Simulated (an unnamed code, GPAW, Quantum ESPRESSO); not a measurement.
# Simulated XPS, UPS and emission spectra of MnS, part 3 of 8

Wanted: projected DOS of MnS, weighted into photoemission and X-ray emission spectra, at several levels of theory.

unnamed code, Quantum ESPRESSO 7.5 and GPAW 26.7.0; DFT, PBE, plane-wave PAW, default files, scalar-relativistic (the session's first sound run).

So far. Step 2 (The base run): At the Fermi level the DOS is 0.94 states/eV a cell, and on the broadened curves Mn 3d holds 60 % of the total there.

## 5. Without spin

This step: DFT, PBE, plane-wave PAW, default files, scalar-relativistic (unnamed code).

Switching spin off shows what the exchange splitting does.

Input file input.yaml:

```yaml
crystal:
  lattice:
    - [1.8299960138, 1.0565486912, 2.9709202777]
    - [-1.8299960138, 1.0565486912, 2.9709202777]
    - [0.0, -2.1130973823, 2.9709202777]
  atoms:
    - { symbol: Mn, position: [0.0, 0.0, 0.0] }
    - { symbol: S, position: [0.5, 0.5, 0.5] }
kpoints:
  mp_grid: { grid: [14, 14, 14] }
  band_path:
    path:
      - [[0.0, 0.0, 0.0], [0.5, 0.5, 0.5], [0.749018, 0.250982, 0.5]]
      - [[0.5, -0.250982, 0.250982], [0.5, 0.0, 0.0], [0.0, 0.0, 0.0], [0.375491, -0.375491, 0.0]]
      - [[0.624509, 0.0, 0.375491], [0.5, 0.0, 0.5], [0.0, 0.0, 0.0]]
    npoints: 12
scf:
  occupations: { method: fermi_dirac, width: 0.05 }
  n_extra_bands: 8
hamiltonian:
  xc: pbe
  pseudopotentials: { kind: paw }
output:
  forces: true
  stress: true
  dos:
    projected: true
    de: 0.05
    e_range: [-30, 12]
    nscf_kmesh: { grid: [22, 22, 22] }
  fatbands: true
```

The run is started by

```bash
$ dft run input.yaml --threads 2 --pin off --max-ram 6144MiB --backend cpu --events-out ev --progress --plain --runs-dir out
```

Numbers of over 12 decimals in the logs are rounded to 6 here.

The program printed:

```text
[...]
Crystal: 2 atoms, lattice volume = 34.465 Å³
Basis set: ecut = 420 eV, 645 PW (Γ), exchange–correlation on 50×50×50 points (8 copies of the dense FFT grid, shifted against one another)
Bands: 19, of which v1, the nominal top of the filled ones, is band 11 counted from 1 (10 counted from 0)
Symmetry: 12 space group operations
[...]
k-points: 288 of 2744
[...]
SCF iter   1: F=—  HF=-4799.813434 eV  |F-HF|=—  |Δ(HF+E_count)|=         —  Δρ=1.37e-3  dr2=7.71e-4  ethr=1.77e-3  ⟨swp⟩=4.8  Hψ=25803  notcnv=0  defer=2
[...]
SCF iter   6: F=-4799.813812 eV  HF=-4799.813812 eV  |F-HF|=3.73e-8  |Δ(HF+E_count)|=   1.10e-7  Δρ=1.32e-5  dr2=3.42e-8  ethr=4.76e-10  ⟨swp⟩=7.9  Hψ=24738  notcnv=0
SCF 1 converged in 6 iterations: F = -4799.813812 eV  dr2 = 3.42e-8
[...]
SCF converged after 6 iterations
Free energy (F): -4799.813812 eV
[...]
Internal energy: -4799.734454 eV  (E = F + TS)
E sigma→0 (E₀):  -4799.774133 eV
Entropy (-TS):   -0.079359 eV (-39.679 meV/atom)
Fermi energy:    10.112639 eV
[...]
--- Stress (GPa, compression-positive) ---
      -22.694515       0.000000      -0.000000
        0.000000     -22.694515      -0.000000
       -0.000000      -0.000000     -22.740771
  P = ⅓ Tr σ = -22.7099 GPa (-227.099 kbar)
--- Band table (eV; the first three rows and the last of 288) ---
  k-point 0: bands = [... 7 lower, 8.4608, 9.1913, 9.1913, 9.2115, 9.2782, 9.2782, 12.8576, 19.5419, ... 4 higher]
  k-point 1: bands = [... 7 lower, 8.1517, 9.2365, 9.2489, 9.3571, 9.5995, 9.6098, 13.1809, 19.0586, ... 4 higher]
  k-point 2: bands = [... 7 lower, 7.6777, 9.3301, 9.3421, 9.5308, 10.1726, 10.1840, 13.9006, 18.2945, ... 4 higher]
  k-point 287: bands = [... 7 lower, 6.3631, 9.9570, 9.9570, 10.2159, 12.2644, 12.2644, 13.6178, 16.3050, ... 4 higher]
```

The job ended after 15 s (2 threads of Arm Neoverse V1, shared host; peak memory 0.54 GiB).

This step gave:

| Property | Result |
| --- | --- |
| free energy | -4799.8138 eV |
| energy at zero smearing | -4799.7741 eV |
| smearing term TS | 0.07936 eV |
| Fermi energy | 10.11 eV |
| pressure | -22.71 GPa |
| share of occupied states in no projected shell | 0.0113 of the occupied states in the window |
| DOS at the Fermi level | 10.88 states/eV/cell |

Electronic bands along the path, in eV, zero at the Fermi level; # counts the bands kept:

```tsv
point	#2	#3	#4	#5	#6	#7	#8	#9
Γ	-1.70	-1.65	-0.92	-0.92	-0.90	-0.83	-0.83	2.75
halfway	-3.10	-3.10	-0.56	-0.56	-0.36	0.94	0.94	4.50
T	-3.75	-3.75	-0.15	-0.15	0.10	2.15	2.15	3.50
halfway	-4.28	-3.77	-0.29	-0.22	0.03	0.89	1.19	5.33
H2	-4.80	-4.35	-0.26	-0.26	0.03	0.14	0.18	5.31
jump to H0	-4.80	-4.35	-0.26	-0.26	0.03	0.14	0.18	5.31
halfway	-4.28	-3.74	-0.30	-0.23	0.03	0.88	1.17	5.42
L	-3.73	-3.70	-0.17	-0.16	0.09	2.14	2.15	3.56
halfway	-3.09	-3.06	-0.56	-0.55	-0.36	0.94	0.94	4.51
Γ	-1.70	-1.65	-0.92	-0.92	-0.90	-0.83	-0.83	2.75
halfway	-3.45	-3.37	-0.57	-0.37	0.01	0.03	1.79	5.38
S0	-4.89	-3.53	-0.81	-0.07	0.10	0.27	0.55	3.73
jump to S2	-4.89	-3.53	-0.81	-0.07	0.10	0.27	0.55	3.73
halfway	-3.89	-3.31	-1.35	-0.18	0.01	0.05	0.35	2.65
F	-3.23	-3.18	-1.73	-0.49	0.03	0.03	0.37	2.10
halfway	-2.81	-2.77	-1.33	-0.66	0.06	0.07	0.53	4.94
Γ	-1.70	-1.65	-0.92	-0.92	-0.90	-0.83	-0.83	2.75
```

Of the projections kept (Mn s, Mn d, S s, S p, not projected), the largest for each band there; the rest of the weight can lie on other orbitals:

```tsv
point	#2	#3	#4	#5	#6	#7	#8	#9
Γ	S p 0.99	S p 0.99	Mn d 0.97	Mn d 0.97	Mn d 0.97	Mn d 0.97	Mn d 0.97	Mn s 0.59
T	S p 0.59	S p 0.59	Mn d 1.00	Mn d 1.00	Mn d 0.91	Mn d 0.60	Mn d 0.60	not projected 0.99
H2	S p 0.89	S p 0.70	Mn d 0.91	Mn d 0.91	Mn d 1.00	Mn d 0.74	Mn d 0.92	Mn s 0.62
H0	S p 0.89	S p 0.70	Mn d 0.91	Mn d 0.91	Mn d 1.00	Mn d 0.74	Mn d 0.92	Mn s 0.62
L	S p 0.59	S p 0.59	Mn d 1.00	Mn d 1.00	Mn d 0.91	Mn d 0.59	Mn d 0.59	not projected 0.99
Γ	S p 0.99	S p 0.99	Mn d 0.97	Mn d 0.97	Mn d 0.97	Mn d 0.97	Mn d 0.97	Mn s 0.59
```

The electronic bands as a text plot (rows in eV, shown from -6.5 to 5.5 only; labels by their first letter):

```
    5.3 |            ********                ***            *
    4.8 |           *        *              *   **           *
    4.3 |   ***    *               ***            *        *  *
    3.8 |  *   ** *           *****   *    *       *
    3.3 | *      *                     *  *               *    *
    2.8 |*                              **          *    *      *
    2.3 |        **           ***                    ****
    1.8 |     ***  *         **  **           ***
    1.3 |           **      **     *         *   *
    0.8 |   **       **    **       *       *     **    ****
    0.3 |       ******************   *     *  *****************
   -0.2 | *************************** **  **************    ****
   -0.7 |*****                      **********    **    *********
   -1.2 |                                           **     ****
   -1.7 |*                              **            *****    **
   -2.2 | **                          **  **                 ****
   -2.7 |  **                        **   ***              **  *
   -3.2 |    **                    ***     * *      *******   *
   -3.7 |   *  ********   *********         * ****** *       *
   -4.2 |           ** ***  **               * **   *       *
   -4.8 |    *        ******        *            ***
   -5.3 |              *  *        *          *   ***    ***
   -5.8 |     **     **    **     *            ***   ****
   -6.3 |       *****        *****
         Γ       T     H|H     L        Γ         S|S F         Γ
```

The DOS has structure finer than the step of the table below, so its rows give means over 1 eV, whole bins alone (the curve runs from -15.9 to 10.6 eV). Peaks (eV: height): total -13.0: 4.98, -3.7: 5.68, -0.2: 8.50, 0.1: 15.2; Mn 3d -3.7: 1.74, -0.2: 8.11, 0.1: 14.1; S 3p -5.4: 2.63, -3.7: 3.86, 0.1: 0.734; Mn 4s -5.5: 0.279, 0.1: 0.296, 5.3: 0.543, 8.8: 0.261; S 3s -13.0: 4.59.

* holds the states left over by the projection beside any projected weight of its own. DOS against E, zero at the Fermi level; means over each step; values in states/eV/cell:

```tsv
E (eV)	total	Mn 3d	S 3p	Mn 4s	S 3s	Mn 4p*
-15	8.5e-4	0	0	3.4e-4	5.1e-4	0
-14	0.465	0.00298	0.00501	0.115	0.340	6.9e-4
-13	1.53	0.0593	0.0104	0.0693	1.39	0.00216
-12	0	0	0	0	0	0
-11	0	0	0	0	0	0
-10	0	0	0	0	0	0
-9	0	0	0	0	0	0
-8	0	0	0	0	0	0
-7	0.00255	2.2e-4	0.00179	5.3e-4	7.0e-6	2.8e-6
-6	0.858	0.0756	0.637	0.127	0.0125	0.00489
-5	1.24	0.124	0.982	0.0907	0.0255	0.0163
-4	2.52	0.622	1.83	0.0326	0.0103	0.0339
-3	1.27	0.310	0.932	0.00435	0.00339	0.0164
-2	0.143	0.0534	0.0854	2.5e-4	2.7e-4	0.00327
-1	1.52	1.41	0.0606	0.00750	0.00339	0.0447
0	6.08	5.54	0.327	0.0963	0.0477	0.0668
1	1.74	1.22	0.390	0.0330	0.0428	0.0520
2	0.654	0.384	0.223	0.0229	0.00531	0.0181
3	0.190	0.00489	0.0166	0.131	0.0129	0.0243
4	0.577	0.0181	0.0633	0.246	0.0285	0.221
5	1.17	0.0407	0.138	0.375	0.0441	0.572
6	0.779	0.0142	0.0501	0.107	0.00439	0.604
7	1.59	0.0381	0.0453	0.0880	0.00464	1.42
8	1.56	0.0238	0.0490	0.101	0.00998	1.38
9	1.50	0.0166	0.0698	0.182	0.00582	1.22
10	0.761	0.00834	0.0175	0.0354	0.00109	0.699
```

This run's widths, added to any smearing of the DOS itself: Gaussian 0.6 eV, Lorentzian 0.2 eV plus 0.08 an eV of depth. Intensity against binding energy, zero at the Fermi level; values in % of the maximum within 13 eV:

```tsv
binding energy (eV)	21.2 eV	100 eV	1486.7 eV	5950 eV
-1	3.08	3.14	3.67	0.835
0	57.8	75.5	76.0	11.3
1	30.4	36.9	37.8	5.37
2	13.6	5.81	9.85	2.33
3	57.1	14.9	33.5	7.83
4	86.9	21.4	51.2	13.5
5	50.1	9.59	32.1	13.8
6	32.8	5.93	22.6	11.9
7	6.44	1.35	5.51	3.38
8	2.33	0.621	3.30	2.58
9	1.28	0.462	3.55	3.28
10	0.828	0.472	5.17	5.24
11	0.583	0.700	9.97	10.6
12	-	1.78	29.3	31.6
13	-	5.47	94.4	102
14	-	3.24	57.9	63.5
15	-	1.02	17.6	19.3
```

Spectra as before, but with a recipe of its own (widths, and in some runs the light), which changes peak heights and what is resolved: Gaussian 0.6 eV, Lorentzian 0.2 eV plus 0.08 times the binding energy, linear light, analyser at 0°, Fermi edge at 300 K; some photon energies differ too.

The two runs compared:

```tsv
quantity	this run	base run	difference
DOS at the Fermi level (states/eV/cell)	10.875	0.9402	9.94
```

[end of part 3 of 8]

[Logs are printed without paths, hosts, clocks, repeated set-up lines and the standing remarks that a program may print on its own settings, such as how far it seeks lower states.]

[Hosts, paths, dates, database ids (printed as entryN), source tags and the programs' standing remarks are cut or masked in the printed files.]

[Maps of the electrostatic potential energy from the unnamed code leave out the sawtooth potential of an applied field or a dipole correction, so their vacuum need not be flat; work functions include it.]

[Peak lists hold at most the 14 tallest peaks of each spectrum; further lines can be left out.]
